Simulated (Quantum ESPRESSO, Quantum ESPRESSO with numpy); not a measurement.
# AlAs: gap against imposed strain, fitted and tested on a withheld row

System: AlAs, 1 Al and 1 As in the cell. From the study “AlAs under biaxial strain, [001] free”.

Method: DFT PBE, spin-orbit coupling, plane waves, PseudoDojo fully relativistic norm-conserving pseudopotentials, table fr-pbe-0.4-standard (Quantum ESPRESSO 7.5). Settings shared by all rows: cutoff 84 Ry, 6×6×6 k-mesh. Under compression the gap changes by -83 meV for each per cent of compression (line through 4 points, worst residual 1 meV). Under tension the gap changes by -78 meV for each per cent of tension (line through 4 points, worst residual 1 meV). Semilocal functionals usually give gaps that are too small, and light masses that are too light along with them.

In-plane strain imposed, axis [001] free; members that ran out of time are missing; members whose band-edge run was cut off are left out.

Results; the value marked ? is withheld:

| imposed strain | gap (eV) |
| --- | --- |
| -0.02 | 1.2323 |
| -0.01 | 1.3166 |
| -0.005 | 1.3575 |
| 0 | ? |
| 0.005 | 1.3613 |
| 0.01 | 1.3218 |
| 0.02 | 1.2425 |

What gap should the row at imposed strain = 0 hold? Fit a suitable law to the other rows.

**Law.** Strain of this kind splits degenerate edges, and another branch bounds the gap on each side of zero, so two straight lines meet in a kink at x = 0, where x is the imposed strain. In symbols, E_g = c0 + c1 min(x, 0) + c2 max(x, 0), with gap in eV.

**Fit.** Least squares on 6 rows gives c0 = 1.4003, c1 = 8.4019 and c2 = -7.8781.

| imposed strain | computed | fit | computed − fit |
| --- | --- | --- | --- |
| -0.02 | 1.2323 | 1.23226 | 0.00004 |
| -0.01 | 1.3166 | 1.31628 | 0.00032 |
| -0.005 | 1.3575 | 1.35829 | -0.00079 |
| 0.005 | 1.3613 | 1.36091 | 0.00039 |
| 0.01 | 1.3218 | 1.32152 | 0.00028 |
| 0.02 | 1.2425 | 1.24274 | -0.00024 |

The gap moves by -84 meV for each per cent of compression and by -78.8 meV for each per cent of tension.

**Prediction.** At imposed strain = 0 the law predicts 1.40030 eV. The computed value is 1.3978 eV, 0.00250 below the prediction (0.2 % of it). The row lies between fitted rows, so this is an interpolation. The miss is 6.1 times the rms residual of the fit, 0.00041.

So the prediction fails: the law follows the fitted rows but not this one.

Wall times in the study that this comes from, which may hold more runs than are used here (Quantum ESPRESSO's pw.x, PBE, spin-orbit, AlAs, 2 atoms, cutoff 84 Ry), all on 4 MPI ranks of Intel Xeon at 2.80GHz (Skylake/Cascade Lake), shared host:

| run | k-mesh | dense mesh | runs | wall time |
| --- | --- | --- | --- | --- |
| SCF | 6×6×6 | – | 21 | 15 to 64 s each |
| cell relaxation | 6×6×6 | – | 1 | 2.1 min |
| states at fixed density | 10×10×10 | 10×10×10 | 9 | 86 s to 2.2 min each |
| bands at fixed density | – | – | 17 | 23 s to 5.2 min each |

Each time is that of one step. Some steps read the files of earlier runs, which need not all be listed here.

[Hosts, paths, dates, database ids (printed as entryN), source tags and the programs' standing remarks are cut or masked in the printed files.]
